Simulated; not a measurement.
**Si_C (site 2) in SiC (P6_3mc), charge −2**

Aim: the structure, spin and electronic states of Si_C (site 2) in SiC (P6_3mc) with charge −2. The model is a cell of 108 host atoms with 1 C taken out and 1 Si put in.

Main program and level: unnamed code; plane-wave PAW DFT, r2SCAN; relaxation and single points of a defect supercell at fixed charge in a uniform background.

## Step 1: Set-up

The cell holds 108 atoms: 55 Si and 53 C. Cell: a = 9.236 Å, b = 9.236 Å, c = 15.108 Å, α = 90.0°, β = 90.0°, γ = 120.0°. It derives from SiC (space group P6_3mc). Nearest the centre at fractional (0.667, 0.667, 0.374): Si104 at 0.00 Å, Si62 at 1.88 Å, Si98 at 1.88 Å, Si50 at 1.88 Å, Si101 at 1.89 Å, C70 at 3.08 Å, C106 at 3.08 Å, C58 at 3.08 Å. The cell carries charge −2.

Screening for the image-charge correction: ε∞ = (7.09, 7.09, 7.35), ε0 = (10.43, 10.43, 10.95), computed on the host (DFPT, PBEsol, on the r2SCAN cell), and a cell off the functional's own equilibrium shifts the ionic part.

The cell's shortest repeat is 9.2 Å.

## Step 2: Relaxing the atoms, r2SCAN

Random displacements of about 0.05 Å break the site symmetry at the start, so that the relaxation can reach a distorted minimum if there is one. Forces are taken at one point at (¼, ¼, ¼). The cell holds 2 electrons more than the neutral one, with a uniform background that keeps it neutral on the whole.

qm2.relax/input.yaml reads:

```yaml
crystal:
  lattice:
    - [9.23599493, 0.0, 0.0]
    - [-4.61799746, 7.99860624, 0.0]
    - [0.0, 0.0, 15.1078644]
  atoms:
    - { symbol: Si, position: [0.11111111, 0.22222222, 0.8329854] }
    - { symbol: Si, position: [0.22222222, 0.11111111, 0.3329854] }
[... 2 atom lines left out ...]
    - { symbol: Si, position: [0.0, 0.0, 0.49972248] }
[... 2 atom lines left out ...]
    - { symbol: C, position: [0.0, 0.0, 0.37436694] }
[... 5 atom lines left out ...]
    - { symbol: Si, position: [0.22222222, 0.44444444, 0.3329854] }
[... 7 atom lines left out ...]
    - { symbol: C, position: [0.22222222, 0.44444444, 0.20799668] }
    - { symbol: C, position: [0.22222222, 0.44444444, 0.54152848] }
[... 2 atom lines left out ...]
    - { symbol: Si, position: [0.22222222, 0.77777778, 0.3329854] }
[... 1 atom line left out ...]
    - { symbol: Si, position: [0.11111111, 0.88888889, 0.16650102] }
    - { symbol: Si, position: [0.0, 0.66666667, 0.49972248] }
[... 2 atom lines left out ...]
    - { symbol: C, position: [0.0, 0.66666667, 0.37436694] }
[... 1 atom line left out ...]
    - { symbol: C, position: [0.22222222, 0.77777778, 0.20799668] }
[... 3 atom lines left out ...]
    - { symbol: Si, position: [0.55555556, 0.11111111, 0.3329854] }
[... 1 atom line left out ...]
    - { symbol: Si, position: [0.44444444, 0.22222222, 0.16650102] }
[... 9 atom lines left out ...]
    - { symbol: Si, position: [0.55555556, 0.44444444, 0.3329854] }
    - { symbol: Si, position: [0.55555556, 0.44444444, 0.66650102] }
    - { symbol: Si, position: [0.44444444, 0.55555556, 0.16650102] }
    - { symbol: Si, position: [0.33333333, 0.33333333, 0.49972248] }
[... 2 atom lines left out ...]
    - { symbol: C, position: [0.33333333, 0.33333333, 0.37436694] }
[... 1 atom line left out ...]
    - { symbol: C, position: [0.55555556, 0.44444444, 0.20799668] }
    - { symbol: C, position: [0.55555556, 0.44444444, 0.54152848] }
[... 2 atom lines left out ...]
    - { symbol: Si, position: [0.55555556, 0.77777778, 0.3329854] }
    - { symbol: Si, position: [0.55555556, 0.77777778, 0.66650102] }
    - { symbol: Si, position: [0.44444444, 0.88888889, 0.16650102] }
    - { symbol: Si, position: [0.33333333, 0.66666667, 0.49972248] }
[... 2 atom lines left out ...]
    - { symbol: C, position: [0.33333333, 0.66666667, 0.37436694] }
[... 1 atom line left out ...]
    - { symbol: C, position: [0.55555556, 0.77777778, 0.20799668] }
    - { symbol: C, position: [0.55555556, 0.77777778, 0.54152848] }
[... 2 atom lines left out ...]
    - { symbol: Si, position: [0.88888889, 0.11111111, 0.3329854] }
[... 2 atom lines left out ...]
    - { symbol: Si, position: [0.66666667, 0.0, 0.49972248] }
[... 2 atom lines left out ...]
    - { symbol: C, position: [0.66666667, 0.0, 0.37436694] }
[... 1 atom line left out ...]
    - { symbol: C, position: [0.88888889, 0.11111111, 0.20799668] }
    - { symbol: C, position: [0.88888889, 0.11111111, 0.54152848] }
[... 2 atom lines left out ...]
    - { symbol: Si, position: [0.88888889, 0.44444444, 0.3329854] }
[... 1 atom line left out ...]
    - { symbol: Si, position: [0.77777778, 0.55555556, 0.16650102] }
    - { symbol: Si, position: [0.66666667, 0.33333333, 0.49972248] }
[... 2 atom lines left out ...]
    - { symbol: C, position: [0.66666667, 0.33333333, 0.37436694] }
[... 1 atom line left out ...]
    - { symbol: C, position: [0.88888889, 0.44444444, 0.20799668] }
    - { symbol: C, position: [0.88888889, 0.44444444, 0.54152848] }
[... 2 atom lines left out ...]
    - { symbol: Si, position: [0.88888889, 0.77777778, 0.3329854] }
    - { symbol: Si, position: [0.88888889, 0.77777778, 0.66650102] }
    - { symbol: Si, position: [0.77777778, 0.88888889, 0.16650102] }
    - { symbol: Si, position: [0.66666667, 0.66666667, 0.49972248] }
[... 2 atom lines left out ...]
    - { symbol: Si, position: [0.66666667, 0.66666667, 0.37436694] }
[... 1 atom line left out ...]
    - { symbol: C, position: [0.88888889, 0.77777778, 0.20799668] }
    - { symbol: C, position: [0.88888889, 0.77777778, 0.54152848] }
    - { symbol: C, position: [0.77777778, 0.88888889, 0.04152848] }
  host:
    repeats: [3, 3, 1]
    atoms:
      - { symbol: Si, position: [0.33333333, 0.66666667, 0.8329854] }
      - { symbol: Si, position: [0.66666667, 0.33333333, 0.3329854] }
      # ... 10 more atoms of the perfect host
total_charge: -2
basis:
  ecutwfc: 500
  xc_grid: 2
hamiltonian:
  xc: r2scan
  pseudopotentials: { kind: paw, paw: { folder: soft_1 } }
kpoints:
  mp_grid: { grid: [1, 1, 1], shift: [0.25, 0.25, 0.25] }
scf:
  occupations: { method: fixed }
  max_iter: 100
output:
  forces: true
  charged_corrections:
    epsilon: [7.09, 7.09, 7.35]
    static_epsilon: [10.43, 10.43, 10.95]
    defect_position: [0.666667, 0.666667, 0.374367]
relax:
  f_tol: 0.02
  max_steps: 80
  random_displacement: { amplitude: 0.05, seed: 245 }
checkpoint:
  write: "../qm2.relax.run"
  compress: false
  write_wavefunctions: true
  write_every: 100000
```

Launch:

```
> dft run input.yaml --threads 8 --pin off --max-ram 15073MiB --backend cpu --events-out ev --progress --plain --runs-dir out
```

Numbers of over 12 decimals in the logs are rounded to 6 here.

The program printed:

```text
[... repeated set-up lines and file paths are left out, and long positions are rounded to six places ...]
Engine: dft, aarch64-unknown-linux-gnu
Pseudopotentials: kind: paw
Pseudopotential: Si, paw, valence charge 4, recommended cutoff 500 eV (meta_gga), soft_1/Si.paw
Pseudopotential: C, paw, valence charge 4, recommended cutoff 500 eV (meta_gga), soft_1/C.paw
Functional definition: r2SCAN
  parameter k0 = 0.174
  parameter k1 = 0.065
  parameter a1 = 4.9479
  exchange = r2scan_x(k0 = k0, k1 = k1, a1 = a1)
  correlation = r2scan_c
Crystal: 108 atoms, lattice volume = 1116.095 Å³
Basis set: ecut = 500 eV, 28399 PW (Γ), exchange–correlation on 144×144×240 points (8 copies of the dense FFT grid, shifted against one another)
Bands: 325, of which v1, the nominal top of the filled ones, is band 217 counted from 1 (216 counted from 0)
Symmetry: 1 space group operations
k-points: 1
Non-local potential: Si, projectors of the file, l = 0: 2, l = 1: 2, l = 2: 1
Non-local potential: C, projectors of the file, l = 0: 2, l = 1: 2, l = 2: 1
PAW form: soft (Blöchl's): semilocal exchange-correlation on the pseudo side does not see the compensation charge
PAW frozen core: Si, regenerated for the run's functional (the file was generated under x = pbe(κ = 0.804, μ = 0.219515), c = pbe(β = 0.066725))
PAW frozen core: C, regenerated for the run's functional (the file was generated under x = pbe(κ = 0.804, μ = 0.219515), c = pbe(β = 0.066725))
PAW one-centre angular grid: Si, 302 points (default); XC on 160 Gauss nodes
PAW one-centre angular grid: C, 302 points (default); XC on 219 of its mesh's 2255 points in the sphere
Initial density: superposition of atomic densities (chi_scale 0.1, normalization cell, long waves kept (reshape's long-wave potential 0.27 eV rms))
Initial wavefunctions: pseudopotential atomic-orbital guess
Functional: x = r2scan, c = r2scan; τ floored in thin density (d = 2e-4 eV/Å³)
SCF iter   1: F=—  HF=-48540.662664 eV  |F-HF|=—  |Δ(HF+E_count)|=         —  Δρ=1.29e-1  dr2=2.35e2  dr2_τ=2.66e1  ethr=3.10e-3  ⟨swp⟩=6.0  Hψ=1119  notcnv=0  defer=105
preconditioner: auto → Resta (q_TF=auto, 2.331 Å⁻¹)  ε∞=3.9  [insulator: Δε(μ)=0.156 eV  Ē_g=13.575 eV  n_scr=244 (ndim 8)  ℏωp=23.2 eV  f_vac=0.000  ε∞_Penn≈3.9]
SCF iter   2: F=—  HF=-48483.947015 eV  |F-HF|=—  |Δ(HF+E_count)|=    5.67e1  Δρ=4.88e-2  dr2=2.49e1  dr2_τ=2.51e0  ethr=3.10e-3  ⟨swp⟩=4.0  Hψ=681  notcnv=0  defer=105
SCF iter   3: F=—  HF=-48485.284514 eV  |F-HF|=—  |Δ(HF+E_count)|=    1.34e0  Δρ=1.83e-2  dr2=3.29e0  dr2_τ=8.48e-2  ethr=3.10e-3  ⟨swp⟩=2.0  Hψ=430  notcnv=0  defer=106
SCF iter   4: F=—  HF=-48486.314875 eV  |F-HF|=—  |Δ(HF+E_count)|=    1.03e0  Δρ=6.04e-3  dr2=6.07e0  dr2_τ=2.44e-2  ethr=7.57e-4  ⟨swp⟩=4.0  Hψ=507  notcnv=0  defer=105
SCF iter   5: F=—  HF=-48485.707613 eV  |F-HF|=—  |Δ(HF+E_count)|=   6.07e-1  Δρ=2.05e-3  dr2=9.27e-2  dr2_τ=2.24e-3  ethr=7.57e-4  ⟨swp⟩=4.0  Hψ=304  notcnv=0  defer=106
SCF iter   6: F=—  HF=-48485.705945 eV  |F-HF|=—  |Δ(HF+E_count)|=   1.67e-3  Δρ=9.16e-4  dr2=1.48e-2  dr2_τ=3.16e-4  ethr=2.14e-5  ⟨swp⟩=3.0  Hψ=464  notcnv=0  defer=106
SCF iter   7: F=—  HF=-48485.707160 eV  |F-HF|=—  |Δ(HF+E_count)|=   1.21e-3  Δρ=3.86e-4  dr2=2.62e-3  dr2_τ=8.03e-5  ethr=3.41e-6  ⟨swp⟩=4.0  Hψ=443  notcnv=0  defer=106
SCF iter   8: F=—  HF=-48485.706882 eV  |F-HF|=—  |Δ(HF+E_count)|=   2.78e-4  Δρ=9.75e-5  dr2=1.46e-4  dr2_τ=5.59e-6  ethr=6.04e-7  ⟨swp⟩=3.0  Hψ=489  notcnv=0  defer=106
SCF iter   9: F=—  HF=-48485.706920 eV  |F-HF|=—  |Δ(HF+E_count)|=   3.76e-5  Δρ=5.40e-5  dr2=1.16e-4  dr2_τ=9.12e-7  ethr=3.36e-8  ⟨swp⟩=3.0  Hψ=512  notcnv=0  defer=106
SCF iter  10: F=-48485.706910 eV  HF=-48485.706917 eV  |F-HF|=6.32e-6  |Δ(HF+E_count)|=   2.76e-6  Δρ=1.09e-5  dr2=7.67e-6  dr2_τ=8.73e-8  ethr=2.30e-9  ⟨swp⟩=3.0  Hψ=931  notcnv=0
SCF 1 converged in 10 iterations: F = -48485.706910 eV  dr2 = 7.67e-6
  greatest PAW one-centre occupation: 0.788 electrons in one spin orbital (limit 2), on the Si atom at site 103 (counted from 0), in its partial waves of l = 0
relax step   1: F+E_penalty+E_count = -48485.70691044 eV  Δ(F+E_penalty+E_count) = +0.000e0 eV  max|allowed force component| = 1.259e1 eV/Å  Δτ_max = 0.0000 Å  (10 SCF iters, dr2 threshold 1.00e-5 eV, accepted)
[... the SCF cycles and remarks between the steps are left out from here to the last step ...]
relax step   2: F+E_penalty+E_count = -48492.95566816 eV  Δ(F+E_penalty+E_count) = -7.249e0 eV  max|allowed force component| = 2.887e0 eV/Å  Δτ_max = 0.1917 Å  (7 SCF iters, dr2 threshold 1.00e-4 eV, accepted)
relax step   3: F+E_penalty+E_count = -48494.69442833 eV  Δ(F+E_penalty+E_count) = -1.739e0 eV  max|allowed force component| = 9.841e-1 eV/Å  Δτ_max = 0.1366 Å  (7 SCF iters, dr2 threshold 1.00e-4 eV, accepted)
relax step   4: F+E_penalty+E_count = -48494.07437571 eV  Δ(F+E_penalty+E_count) = +6.201e-1 eV  max|allowed force component| = 1.247e0 eV/Å  Δτ_max = 0.1968 Å  (7 SCF iters, dr2 threshold 6.05e-5 eV, rejected (line search))
relax step   5: F+E_penalty+E_count = -48494.75734185 eV  Δ(F+E_penalty+E_count) = -6.291e-2 eV  max|allowed force component| = 1.829e-1 eV/Å  Δτ_max = 0.0382 Å  (9 SCF iters, accepted)
relax step   6: F+E_penalty+E_count = -48494.75512647 eV  Δ(F+E_penalty+E_count) = +2.215e-3 eV  max|allowed force component| = 1.707e-1 eV/Å  Δτ_max = 0.0157 Å  (6 SCF iters, dr2 threshold 2.09e-6 eV, rejected (line search))
relax step   7: F+E_penalty+E_count = -48494.76116380 eV  Δ(F+E_penalty+E_count) = -3.822e-3 eV  max|allowed force component| = 3.006e-2 eV/Å  Δτ_max = 0.0076 Å  (7 SCF iters, accepted)
SCF iter   1: F=—  HF=-48494.761999 eV  |F-HF|=—  |Δ(HF+E_count)|=         —  Δρ=2.17e-4  dr2=5.58e-4  dr2_τ=4.51e-4  ethr=1.37e-6  ⟨swp⟩=5.0  Hψ=620  notcnv=0  defer=106
SCF iter   2: F=—  HF=-48494.761998 eV  |F-HF|=—  |Δ(HF+E_count)|=   6.18e-7  Δρ=1.25e-4  dr2=2.18e-4  dr2_τ=1.19e-6  ethr=1.28e-7  ⟨swp⟩=3.0  Hψ=500  notcnv=0  defer=106
SCF iter   3: F=—  HF=-48494.761962 eV  |F-HF|=—  |Δ(HF+E_count)|=   3.61e-5  Δρ=6.01e-5  dr2=2.20e-4  dr2_τ=7.34e-7  ethr=5.03e-8  ⟨swp⟩=2.0  Hψ=307  notcnv=0  defer=104
SCF iter   4: F=—  HF=-48494.761990 eV  |F-HF|=—  |Δ(HF+E_count)|=   2.75e-5  Δρ=1.17e-5  dr2=1.54e-6  dr2_τ=7.31e-8  ethr=5.03e-8  ⟨swp⟩=2.0  Hψ=225  notcnv=0  defer=104
SCF iter   5: F=—  HF=-48494.761525 eV  |F-HF|=—  |Δ(HF+E_count)|=   4.65e-4  Δρ=5.17e-6  dr2=5.77e-7  dr2_τ=7.93e-9  ethr=3.56e-10  ⟨swp⟩=2.0  Hψ=437  notcnv=0  defer=104
SCF iter   6: F=-48494.761525 eV  HF=-48494.761525 eV  |F-HF|=4.67e-8  |Δ(HF+E_count)|=   2.88e-8  Δρ=1.53e-6  dr2=6.88e-8  dr2_τ=1.52e-9  ethr=2.30e-11  ⟨swp⟩=4.0  Hψ=1056  notcnv=0
SCF 8 converged in 6 iterations: F = -48494.761525 eV  dr2 = 6.88e-8
relax step   8: F+E_penalty+E_count = -48494.76152455 eV  Δ(F+E_penalty+E_count) = -3.608e-4 eV  max|allowed force component| = 3.856e-3 eV/Å  Δτ_max = 0.0043 Å  (6 SCF iters, accepted)
NSCF: frozen V_eff on 1 k-points
the band table was solved once a step of the walk had ended and its energy, with any forces and stress, was formed, with the checks that follow a solve (1718 applications of the Hamiltonian). They found nothing against the state; [...]
iter 1 solved again at ethr=1.59e-11 eV; its pass at ethr=3.10e-3 eV (dr2=6.91e-8 eV) is discarded
SCF iter   1: F=—  HF=-48494.761525 eV  |F-HF|=—  |Δ(HF+E_count)|=         —  Δρ=1.53e-6  dr2=6.90e-8  dr2_τ=1.53e-9  ethr=1.59e-11  ⟨swp⟩=1.0  Hψ=903  notcnv=0
SCF iter   2: F=-48494.761525 eV  HF=-48494.761525 eV  |F-HF|=7.06e-10  |Δ(HF+E_count)|=   5.51e-9  Δρ=7.88e-7  dr2=7.50e-9  dr2_τ=2.26e-10  ethr=1.59e-11  ⟨swp⟩=4.0  Hψ=741  notcnv=0
SCF 9 converged in 2 iterations: F = -48494.761525 eV  dr2 = 7.50e-9
NSCF: frozen V_eff on 1 k-points
the band table was solved once a step of the walk had ended and its energy, with any forces and stress, was formed, with the checks that follow a solve (1054 applications of the Hamiltonian). They found nothing against the state; [...]
SCF converged after 2 iterations
Free energy (F): -48494.761525 eV
Harris-Foulkes:  -48494.761525 eV  (|F-HF|=7.06e-10)
Internal energy: -48494.761525 eV  (E = F + TS)
E sigma→0 (E₀):  -48494.761525 eV
Fermi energy:    12.163897 eV
--- Per-component energies (eV) ---
  E_band       = 1416.260958
  E_kinetic    = 7224.437920
  E_local      = -5088.515129  (includes V_loc(G=0)·N_el)
  E_nonlocal   = 2395.693199
  E_hartree    = 1741.907771
  E_xc         = -5515.579246
  E_vxc        = -6394.052229  (∫ρ·V_xc dr)
  E_paw        = -33895.260341  (= ΣΔE_a)
  E_vpaw       = -502.394344  (= ΣTr[D̂ρ^β])
  E_aug_tail   = 0.000816  (compensation charges beyond the density's cutoff)
  E_vtau       = 297.275602  (kinetic-family band-sum trace: ∫τ·v_τ [+ j·A + Jᵃ·Aᵃ] dr)
  E_ewald      = -15351.929680
  E_core_change = -5.516836  (= ΣΔE_core)
  E_smearing   = -0.000000  (= −TS)
  E_closure    = -0.000000  (closes the sum)
  E_deformation_potential = -36.393836  (in the stress; not in F)
  Σ components = -48494.761525   (vs F -48494.761525, Δ=0.00e0)
--- Forces (eV/Å), atoms counted from 1 ---
  atom   1  Si    -0.00048217    -0.00006191    -0.00201213
  atom   2  Si    -0.00016210    -0.00265684    -0.00097425
  [... 47 atoms left out ...]
  atom  50  Si    -0.00066289    -0.00226128    -0.00011847
  [... 7 atoms left out ...]
  atom  58  C     -0.00024887     0.00001258    -0.00329070
  [... 3 atoms left out ...]
  atom  62  Si     0.00009832    -0.00268027    -0.00268434
  [... 5 atoms left out ...]
  atom  68  C      0.00082448     0.00311326    -0.00248216
  [... 1 atom left out ...]
  atom  70  C     -0.00205733     0.00087728     0.00145278
  [... 9 atoms left out ...]
  atom  80  C      0.00033261     0.00366662    -0.00206636
  [... 17 atoms left out ...]
  atom  98  Si     0.00289454     0.00169774    -0.00242708
  [... 2 atoms left out ...]
  atom 101  Si    -0.00247850     0.00183759     0.00036496
  [... 2 atoms left out ...]
  atom 104  Si     0.00052914     0.00190834    -0.00023142
  [... 1 atom left out ...]
  atom 106  C      0.00037502    -0.00176213    -0.00354903
  [... 2 atoms left out ...]
  max |Σ_I F_I| component: 5.74e-2 eV/Å
--- Charged-cell corrections in eV (Makov–Payne, q = -2.000 e, ε = [10.430, 10.430, 10.950]) ---
  F (periodic)     = -48494.761525  (uncorrected; the corrections below are reported, never added to it)
  E_corr1          = +0.666091  (monopole, q²α_M/2ε̄L, of the cell on which ε is isotropic)
  F Makov-Payne    = -48494.095434  (F + E_corr1; no measured alignment; for a localised charge, not one spread in a band: unchecked)
  no potential alignment in this run, which stands beside a crystal: run the host's input off dft write-host-input, and read the two finished runs by dft place-levels (neither reads a slab, a wire or a sheet, whose cell leaves a vacuum)
--- Band table (eV) ---
  k-point 0: bands = ["-6.4302", "-6.1507", "-5.9620", "-5.9152", [... 317 left out ...] "18.1517", "18.1846", "18.2062", "18.2390"]
--- Relaxed structure (8 steps of the walk, 6 accepted, 0 SCFs on fresh bases) ---
  F+E_penalty+E_count = -48494.76152455 eV   max|allowed force component| = 3.856e-3 eV/Å
  atoms:
    - { symbol: Si, position: [0.110809, 0.219853, 0.832773] }
    - { symbol: Si, position: [0.222497, 0.114469, 0.332723] }
    [... 47 atoms left out ...]
    - { symbol: Si, position: [0.541646, 0.420841, 0.326532] }
    [... 7 atoms left out ...]
    - { symbol: C, position: [0.553256, 0.440907, 0.203493] }
    [... 3 atoms left out ...]
    - { symbol: Si, position: [0.540195, 0.796890, 0.325424] }
    [... 5 atoms left out ...]
    - { symbol: C, position: [0.327683, 0.670083, 0.375217] }
    [... 1 atom left out ...]
    - { symbol: C, position: [0.553103, 0.781300, 0.202467] }
    [... 9 atoms left out ...]
    - { symbol: C, position: [0.667109, 0.009845, 0.375192] }
    [... 17 atoms left out ...]
    - { symbol: Si, position: [0.916642, 0.795470, 0.326425] }
    [... 2 atoms left out ...]
    - { symbol: Si, position: [0.666380, 0.668151, 0.517798] }
    [... 2 atoms left out ...]
    - { symbol: Si, position: [0.665862, 0.672339, 0.374909] }
    [... 1 atom left out ...]
    - { symbol: C, position: [0.894412, 0.781721, 0.203423] }
    [... 2 atoms left out ...]
```

Wall time 2.6 min (8 threads of Arm Neoverse V1, shared host); peak memory 3.1 GiB.

Step by step:

```tsv
step	energy less that of the first step (eV)	largest force component (eV/Å)
1	0.0000	12.5949
2	-7.2488	2.8872
3	-8.9875	0.9841
4	-8.3675	1.2466
5	-9.0504	0.1829
6	-9.0482	0.1707
7	-9.0543	0.0301
8	-9.0546	0.0039
```

Relaxation steps 4, 6 were tried and not accepted.

The atoms that moved most (Å, from the sites as typed, ahead of the random displacement, the mean shift of all atoms taken out):

```tsv
atom	dx	dy	dz	length
Si62	-0.228	0.149	-0.117	0.297
Si101	-0.008	0.008	0.270	0.270
Si98	0.177	0.138	-0.102	0.246
Si50	-0.018	-0.192	-0.101	0.218
C70	-0.037	0.025	-0.087	0.097
C71	-0.041	0.024	0.085	0.097
C107	0.032	0.023	0.078	0.087
C80	-0.039	0.075	0.009	0.086
```

The largest force component ends at 0.0039 eV/Å, within the tolerance of 0.02 eV/Å. The energy fell by 9.05 eV, counted from the randomly displaced start.

Neighbours of Si104 at the end:

```tsv
atom	distance (Å)
Si98	2.136
Si62	2.136
Si50	2.140
Si101	2.159
C80	3.111
C68	3.113
C8	3.123
C56	3.130
C32	3.136
C92	3.139
C70	3.152
C71	3.153
C106	3.171
C107	3.174
C58	3.183
```

(Part 1 of 2 ends here.)

[Logs are printed without paths, hosts, clocks, repeated set-up lines and the standing remarks that a program may print on its own settings, such as how far it seeks lower states.]

[Hosts, paths, dates, database ids (printed as entryN), source tags and the programs' standing remarks are cut or masked in the printed files.]

[A defect's name tells the site on which it was built; relaxed atoms can leave that site.]

[For some hosts the program warned that the k-mesh of the response run may be too coarse for force constants and the static dielectric constant; such warnings are not shown here.]
